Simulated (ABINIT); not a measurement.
# A GW chain in ABINIT: MgO (P6_3/mmc)

Wanted: ground state, empty states, screening and self-energy for MgO (P6_3/mmc).

Main program and level: ABINIT 10.8.3; LDA and many-body steps on it, plane waves.

This is a report of a sequence of runs, with most program output left out.

**1. The starting structure**

Symmetry: P6_3/mmc, No. 194, hexagonal system. The conventional cell has a = 3.486 Å, b = 3.486 Å, c = 4.178 Å, α = 90.00°, β = 90.00°, γ = 120.00°. Nearest to Mg lie 5 O at 2.01 to 2.09 Å. Nearest to O lie 5 Mg at 2.01 to 2.09 Å. Farther neighbours and most contacts between anions are not listed.

The cell and positions are those that the Materials Project relaxed with its own functionals (PBE, PBE+U or r2SCAN), kept fixed. This is not the form that MgO usually takes at ambient conditions.

**2. Ground state**

This step: ABINIT 10.8.3; DFT, LDA, plane waves, norm-conserving pseudopotentials.

The ground-state density comes first.

Input file run.abi:

```
acell 3*1.0 Angstrom
rprim 
  3.486377862706 0.000000000024 0.000000000000
  -1.743188931373 3.019291796283 0.000000000000
  0.000000000000 0.000000000000 4.178041220000
ntypat 2
znucl 12 8
natom 4
typat 1 1 2 2
xred 
  0.666666666667 0.333333333333 0.750000000000
  0.333333333333 0.666666666667 0.250000000000
  0.666666666667 0.333333333333 0.250000000000
  0.333333333333 0.666666666667 0.750000000000
pp_dirpath "pseudos"
pseudos "Mg.upf, O.upf"
ecut 38
ngkpt 6 6 6
nshiftk 1
shiftk 0 0 0
kptopt 1
chksymbreak 0
nband 22
occopt 1
tolvrs 1e-10
nstep 60
prtwf 0
indata_prefix "in"
outdata_prefix "out"
tmpdata_prefix "tmp"
```

Started as:

```
> OMP_NUM_THREADS=1 mpirun -n 4 abinit run.abi > log
```

Wall time 18 s (4 MPI ranks of Arm Neoverse V2, shared host); peak memory 0.32 GiB.

This step gave:

* total energy: -4131.3005 eV
* gap: 3.366 eV
* k of the valence top: 0, 0, 0
* k of the conduction bottom: 0, 0, 0
* least direct gap: 3.366 eV
* pressure: -5.083 GPa

The gap is direct, at Γ.

The cutoff was set for levels, not for stress, so the pressure can be off by some GPa.

**3. Bands along the symmetry lines**

Levels along a band path, at the cheap level, show where the edges lie and whether the meshes to come will hold them.

Input file run.abi:

```
acell 3*1.0 Angstrom
rprim 
  3.486377862706 0.000000000024 0.000000000000
  -1.743188931373 3.019291796283 0.000000000000
  0.000000000000 0.000000000000 4.178041220000
ntypat 2
znucl 12 8
natom 4
typat 1 1 2 2
xred 
  0.666666666667 0.333333333333 0.750000000000
  0.333333333333 0.666666666667 0.250000000000
  0.666666666667 0.333333333333 0.250000000000
  0.333333333333 0.666666666667 0.750000000000
pp_dirpath "pseudos"
pseudos "Mg.upf, O.upf"
ecut 38
iscf -2
irdden 1
kptopt 0
nkpt 75
kpt 
  0.00000000 0.00000000 0.00000000
  0.06250000 0.00000000 0.00000000
  0.12500000 0.00000000 0.00000000
  0.18750000 0.00000000 0.00000000
  0.25000000 0.00000000 0.00000000
  0.31250000 0.00000000 0.00000000
  0.37500000 0.00000000 0.00000000
  0.43750000 0.00000000 0.00000000
  0.50000000 0.00000000 0.00000000
  0.47916667 0.04166667 0.00000000
  0.45833333 0.08333333 0.00000000
  0.43750000 0.12500000 0.00000000
  0.41666666 0.16666666 0.00000000
  0.39583333 0.20833333 0.00000000
  0.37500000 0.25000000 0.00000000
  0.35416666 0.29166666 0.00000000
  0.33333333 0.33333333 0.00000000
  0.29166666 0.29166666 0.00000000
  0.25000000 0.25000000 0.00000000
  0.20833333 0.20833333 0.00000000
  0.16666666 0.16666666 0.00000000
  0.12500000 0.12500000 0.00000000
  0.08333333 0.08333333 0.00000000
  0.04166667 0.04166667 0.00000000
  0.00000000 0.00000000 0.00000000
  0.00000000 0.00000000 0.06250000
  0.00000000 0.00000000 0.12500000
  0.00000000 0.00000000 0.18750000
  0.00000000 0.00000000 0.25000000
  0.00000000 0.00000000 0.31250000
  0.00000000 0.00000000 0.37500000
  0.00000000 0.00000000 0.43750000
  0.00000000 0.00000000 0.50000000
  0.06250000 0.00000000 0.50000000
  0.12500000 0.00000000 0.50000000
  0.18750000 0.00000000 0.50000000
  0.25000000 0.00000000 0.50000000
  0.31250000 0.00000000 0.50000000
  0.37500000 0.00000000 0.50000000
  0.43750000 0.00000000 0.50000000
  0.50000000 0.00000000 0.50000000
  0.47916667 0.04166667 0.50000000
  0.45833333 0.08333333 0.50000000
  0.43750000 0.12500000 0.50000000
  0.41666666 0.16666666 0.50000000
  0.39583333 0.20833333 0.50000000
  0.37500000 0.25000000 0.50000000
  0.35416666 0.29166666 0.50000000
  0.33333333 0.33333333 0.50000000
  0.29166666 0.29166666 0.50000000
  0.25000000 0.25000000 0.50000000
  0.20833333 0.20833333 0.50000000
  0.16666666 0.16666666 0.50000000
  0.12500000 0.12500000 0.50000000
  0.08333333 0.08333333 0.50000000
  0.04166667 0.04166667 0.50000000
  0.00000000 0.00000000 0.50000000
  0.50000000 0.00000000 0.50000000
  0.50000000 0.00000000 0.43750000
  0.50000000 0.00000000 0.37500000
  0.50000000 0.00000000 0.31250000
  0.50000000 0.00000000 0.25000000
  0.50000000 0.00000000 0.18750000
  0.50000000 0.00000000 0.12500000
  0.50000000 0.00000000 0.06250000
  0.50000000 -0.00000000 0.00000000
  0.33333333 0.33333333 0.50000000
  0.33333333 0.33333333 0.43750000
  0.33333333 0.33333333 0.37500000
  0.33333333 0.33333333 0.31250000
  0.33333333 0.33333333 0.25000000
  0.33333333 0.33333333 0.18750000
  0.33333333 0.33333333 0.12500000
  0.33333333 0.33333333 0.06250000
  0.33333333 0.33333333 0.00000000
istwfk *1
nband 27
nbdbuf 6
tolwfr 1e-07
nstep 50
prtwf 0
prtvol 0
indata_prefix "in"
outdata_prefix "out"
tmpdata_prefix "tmp"
```

Run time: 19 s. Hardware: 4 MPI ranks; peak memory 0.35 GiB.

Numbers from this step:

```yaml
gap: 3.366 eV
k_of_the_valence_top: 0, 0, 0
k_of_the_conduction_bottom: 0, 0, 0
least_direct_gap: 3.366 eV
```

The gap is 3.366 eV, as in the run before at this level.

The electronic bands at the labelled points (eV, zero at the top of the highest filled band):

| point | band 13 | band 14 | band 15 | band 16 | band 17 | band 18 | band 19 | band 20 |
| --- | --- | --- | --- | --- | --- | --- | --- | --- |
| Γ | -1.74 | -0.80 | -0.80 | 0.00 | 3.37 | 9.27 | 12.07 | 12.31 |
| halfway | -2.09 | -1.62 | -0.61 | -0.48 | 5.31 | 9.96 | 10.91 | 10.93 |
| M | -2.35 | -1.98 | -1.31 | -0.52 | 6.85 | 8.95 | 9.73 | 11.87 |
| halfway | -2.24 | -2.00 | -1.43 | -0.72 | 7.01 | 9.27 | 9.49 | 11.63 |
| K | -2.20 | -1.83 | -1.83 | -0.89 | 7.16 | 8.89 | 10.65 | 10.65 |
| halfway | -2.38 | -1.54 | -0.69 | -0.63 | 5.74 | 9.96 | 10.49 | 11.04 |
| Γ | -1.74 | -0.80 | -0.80 | 0.00 | 3.37 | 9.27 | 12.07 | 12.31 |
| halfway | -1.61 | -0.99 | -0.94 | -0.94 | 4.44 | 8.29 | 12.19 | 12.19 |
| A | -1.29 | -1.29 | -1.29 | -1.29 | 6.36 | 6.36 | 12.67 | 12.67 |
| halfway | -1.42 | -1.42 | -0.93 | -0.93 | 6.84 | 6.84 | 12.00 | 12.00 |
| L | -1.54 | -1.54 | -0.82 | -0.82 | 7.18 | 7.18 | 11.78 | 11.78 |
| halfway | -2.08 | -2.08 | -0.52 | -0.52 | 7.56 | 7.56 | 11.31 | 11.31 |
| H | -2.50 | -2.50 | -0.37 | -0.37 | 8.01 | 8.01 | 10.72 | 10.72 |
| halfway | -1.65 | -1.65 | -0.76 | -0.76 | 7.01 | 7.01 | 11.85 | 11.85 |
| A | -1.29 | -1.29 | -1.29 | -1.29 | 6.36 | 6.36 | 12.67 | 12.67 |
| jump to L | -1.54 | -1.54 | -0.82 | -0.82 | 7.18 | 7.18 | 11.78 | 11.78 |
| halfway | -2.13 | -1.73 | -0.85 | -0.62 | 6.97 | 7.79 | 10.68 | 12.42 |
| M | -2.35 | -1.98 | -1.31 | -0.52 | 6.85 | 8.95 | 9.73 | 11.87 |
| jump to H | -2.50 | -2.50 | -0.37 | -0.37 | 8.01 | 8.01 | 10.72 | 10.72 |
| halfway | -3.17 | -1.43 | -0.85 | -0.85 | 7.39 | 8.65 | 10.71 | 10.71 |
| K | -2.20 | -1.83 | -1.83 | -0.89 | 7.16 | 8.89 | 10.65 | 10.65 |

**4. Empty states on the mesh, 3×3×4 mesh, 175 bands**

The sums over transitions need many empty states on a uniform mesh; this step solves for them.

Input file run.abi:

```
acell 3*1.0 Angstrom
rprim 
  3.486377862706 0.000000000024 0.000000000000
  -1.743188931373 3.019291796283 0.000000000000
  0.000000000000 0.000000000000 4.178041220000
ntypat 2
znucl 12 8
natom 4
typat 1 1 2 2
xred 
  0.666666666667 0.333333333333 0.750000000000
  0.333333333333 0.666666666667 0.250000000000
  0.666666666667 0.333333333333 0.250000000000
  0.333333333333 0.666666666667 0.750000000000
pp_dirpath "pseudos"
pseudos "Mg.upf, O.upf"
ecut 38
ngkpt 3 3 4
nshiftk 1
shiftk 0 0 0
kptopt 1
chksymbreak 0
irdden 1
istwfk *1
nband 175
prtvol 0
optdriver 6
gwr_task "HDIAGO"
paral_kgb 0
occopt 1
indata_prefix "in"
outdata_prefix "out"
tmpdata_prefix "tmp"
```

Run time: 82 s. Hardware: 4 MPI ranks; peak memory 2.6 GiB.

This step gave:

- gap: 3.366 eV
- k of the valence top: 0, 0, 0
- k of the conduction bottom: 0, 0, 0
- least direct gap: 3.366 eV
- k points computed: 9
- lowest point of the top converged band, above the valence top: 120.3147 eV

On this mesh the gap is 3.366 eV.

**5. Screening, 3×3×4 mesh, 167 bands, screening to 179.6 eV**

The RPA dielectric matrix is built and inverted for each q.

This step: RPA screening on LDA, plane waves, norm-conserving pseudopotentials.

run.abi: that of step 4 with these lines changed.

```diff
@@ -22,10 +22,11 @@
 chksymbreak 0
-irdden 1
 istwfk *1
-nband 175
-prtvol 0
-optdriver 6
-gwr_task "HDIAGO"
-paral_kgb 0
 occopt 1
+irdwfk 1
+optdriver 3
+nband 167
+ecuteps 6.6
+inclvkb 2
+awtr 1
+symchi 1
 indata_prefix "in"
```

Elapsed: 37 s, on 4 MPI ranks; peak memory 0.98 GiB.

Numbers from this step:

```
ε∞ with local fields, on this mesh, along the program's q direction : 2.999
the same without local fields                                       : 3.238
plasma frequency                                                    : 31.67 eV
plane waves in the screening matrix                                 : 225
```

Local fields lower ε∞ by 7 %. On a Γ-centred mesh this coarse the value itself is usually too large, while a short band sum pulls it down.

**6. Self-energy, 3×3×4 mesh, 167 bands, screening to 179.6 eV**

The self-energy is evaluated for the states that the input lists, and the levels follow from it, in one-shot runs by the linearised quasiparticle equation.

This step: G0W0 on LDA, plane waves, norm-conserving pseudopotentials.

run.abi: that of step 5 with these lines changed.

```diff
@@ -25,8 +25,31 @@
 irdwfk 1
-optdriver 3
+optdriver 4
 nband 167
+gwcalctyp 0
+ecutsigx 38
+symsigma 1
+nkptgw 9
+kptgw 
+  0.0000000000 0.0000000000 0.0000000000
+  0.3333333333 0.0000000000 0.0000000000
+  0.3333333333 0.3333333333 0.0000000000
+  0.0000000000 0.0000000000 0.2500000000
+  0.3333333333 0.0000000000 0.2500000000
+  0.3333333333 0.3333333333 0.2500000000
+  0.0000000000 0.0000000000 0.5000000000
+  0.3333333333 0.0000000000 0.5000000000
+  0.3333333333 0.3333333333 0.5000000000
+bdgw 
+  11 32
+  11 32
+  11 32
+  11 32
+  11 32
+  11 32
+  11 32
+  11 32
+  11 32
 ecuteps 6.6
-inclvkb 2
-awtr 1
-symchi 1
+irdscr 1
+ppmodel 1
 indata_prefix "in"
```

Run time: 4.2 min. Hardware: 4 MPI ranks; peak memory 1.4 GiB.

This step gave:

```yaml
g0w0_gap_on_the_mesh: 5.699 eV
starting_gap_on_the_mesh: 3.366 eV
k_of_the_valence_top: 0, 0, 0
k_of_the_conduction_bottom: 0, 0, 0
z_at_the_valence_top: 0.801
z_at_the_conduction_bottom: 0.858
least_direct_g0w0_gap_on_the_computed_points: 5.699 eV
```

The gap on the mesh goes from 3.37 eV to 5.70 eV, a correction of +2.33 eV.

Limits: finite bands, cutoff and mesh; coarse k mesh. v1 is the top filled band, c1 the lowest empty one. Levels before and after the correction, in eV, zero at the valence-band top of each column:

|  | conduction bottom | valence top |
| --- | --- | --- |
| Kohn-Sham | 3.37 | 0.00 |
| G0W0 | 5.70 | 0.00 |

|  | level | energy (eV) |
| --- | --- | --- |
| Kohn-Sham | Γ v4 | -1.736 |
| Kohn-Sham | Γ v3-v2 | -0.797 |
| Kohn-Sham | Γ v1 | 0.000 |
| Kohn-Sham | Γ c1 | 3.366 |
| Kohn-Sham | Γ c2 | 9.266 |
| Kohn-Sham | Γ c3 | 12.071 |
| Kohn-Sham | Γ c4 | 12.313 |
| G0W0 | Γ v4 | -1.975 |
| G0W0 | Γ v3-v2 | -0.940 |
| G0W0 | Γ v1 | 0.000 |
| G0W0 | Γ c1 | 5.699 |
| G0W0 | Γ c2 | 12.050 |
| G0W0 | Γ c3 | 15.080 |
| G0W0 | Γ c4 | 15.281 |

**7. Where the time went**

Times are wall times on 4 MPI ranks of Arm Neoverse V2, shared host, good to a factor of about two.

| step | time | share | memory (GiB) |
| --- | --- | --- | --- |
| ground state | 18 s | 4 % | 0.32 |
| bands along the symmetry lines | 19 s | 5 % | 0.35 |
| empty states on the mesh | 82 s | 20 % | 2.6 |
| screening | 37 s | 9 % | 0.98 |
| self-energy | 4.2 min | 62 % | 1.4 |

**8. Summary of results**

```yaml
lda_gap: 3.37 eV, direct
g0w0_gap_on_the_mesh: 5.70 eV
gw_settings: 3×3×4 mesh, 167 bands, screening to 179.6 eV, Godby-Needs plasmon pole
known_limits: not at the basis limit; coarse k mesh
```

G0W0 moves the gap on the mesh from 3.37 eV to 5.70 eV (+2.33 eV), with Z of 0.80 and 0.86 at the edges. Local fields lower the RPA ε∞ on this mesh from 3.24 to 3.00; a Γ-centred mesh this coarse tends to raise both, most where the direct gap is narrow, while a short band sum lowers them. The dearest step here is «self-energy». Bands and cutoff are finite, so the gap is not at the basis limit. The miss can reach some tenths of an eV and take either sign; the mesh is an error of its own. The 3×3×4 mesh is coarse for this cell, which bears on the long-range parts of exchange and screening.

[Paths, hosts, dates, memory and timing lines, banners, echoed tables and standing remarks are left out of the program output.]

[Logs are printed without paths, hosts, clocks, repeated set-up lines and the standing remarks that a program may print on its own settings, such as how far it seeks lower states.]

[Runs of the session that timed out or met a known fault of the program may be left out.]

[Hosts, paths, dates, database ids (printed as entryN), source tags and the programs' standing remarks are cut or masked in the printed files.]

[G0W0 gaps are taken among the corrected bands and points alone; a level outside them can change the order at an edge.]

[Where the unnamed code stands beside ABINIT at settings called matched, ABINIT's density can come from a denser mesh and the files from another edition; pairs whose starting gaps differed by over 0.03 eV were left out, so agreement reads better than it is.]
